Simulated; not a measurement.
# AlNi (Pm-3m): free strain along [-110] against strain, fitted and tested on a withheld row

The database entry behind the starting cell differs from later determinations by our own check (about 0.2 % short), so it need not match the best structure at ambient conditions.

System: AlNi (Pm-3m), 1 Al and 1 Ni in the cell. From the study “AlNi (Pm-3m): modes against uniaxial strain along [110]”.

Method: DFT PBEsol, scalar-relativistic, plane waves, PAW; PAW set soft_1. Settings shared by all rows: cutoff 420 eV. The runs are without spin polarisation, although the cell has an odd electron count. The PAW files were made for PBE; the program adapts parts of them to the functional of the run, but their partial waves stay those of PBE, an approximation that was not tested in this session. Only the zone centre was solved, so an instability at another wavevector cannot show here.

Stress is positive in compression; energies are extrapolated to zero smearing, and E0 is that at rest; the edges not held and the atoms are relaxed in each cell; all runs use 16×16×16 k points and Methfessel-Paxton smearing of 0.2 eV.

The table, with one value held back:

```tsv
strain (%)	free strain along [-110] (%)
-4	-0.765
-3	-0.511
-2	?
-1	-0.110
0	0.000
1	0.077
2	0.163
3	0.282
4	0.427
```

**Question.** Choose a law, fit it, and give the withheld free strain along [-110] (strain = -2 %).

**Law.** A free edge answers a strain in proportion at first, so a cubic holds the ratio and its change. In symbols, y = c0 + c1 x + c2 x² + c3 x³, both in %, with free strain along [-110] in %.

**Fit.** Least squares on 8 rows gives c0 = -0.0099548, c1 = 0.09966, c2 = -0.010391 and c3 = 0.0031533.

```tsv
strain (%)	computed	fit	computed − fit
-4	-0.765	-0.7767	0.0117
-3	-0.511	-0.4876	-0.0234
-1	-0.110	-0.1232	0.0132
0	0.000	-0.0100	0.0100
1	0.077	0.0825	-0.0055
2	0.163	0.1730	-0.0100
3	0.282	0.2806	0.0014
4	0.427	0.4242	0.0028
```

At zero strain the ratio is −c1 = -0.0997, the Poisson ratio for this pair of directions.

**Prediction.** At strain = -2 % the law predicts -0.2761 %. The computed value is -0.285 %, 0.0089 below the prediction (3.2 % of it). The row lies between fitted rows, so this is an interpolation. The miss is smaller than the rms residual of the fit, 0.0117.

Wall times in the study that this comes from, which may hold more runs than are used here (PBEsol, AlNi, 2 atoms, cutoff 420 eV), all on 4 threads of Intel Xeon Platinum 8488C (Sapphire Rapids), shared host:

| run | k-mesh | runs | wall time |
| --- | --- | --- | --- |
| cell relaxation | 14×14×14 | 1 | 3.1 s |
| cell relaxation | 16×16×16 | 9 | 2.6 to 14 s each |
| DFPT phonons | 16×16×16 | 9 | 9.4 to 37 s each |

[Logs are printed without paths, hosts, clocks, repeated set-up lines and the standing remarks that a program may print on its own settings, such as how far it seeks lower states.]

[Hosts, paths, dates, database ids (printed as entryN), source tags and the programs' standing remarks are cut or masked in the printed files.]
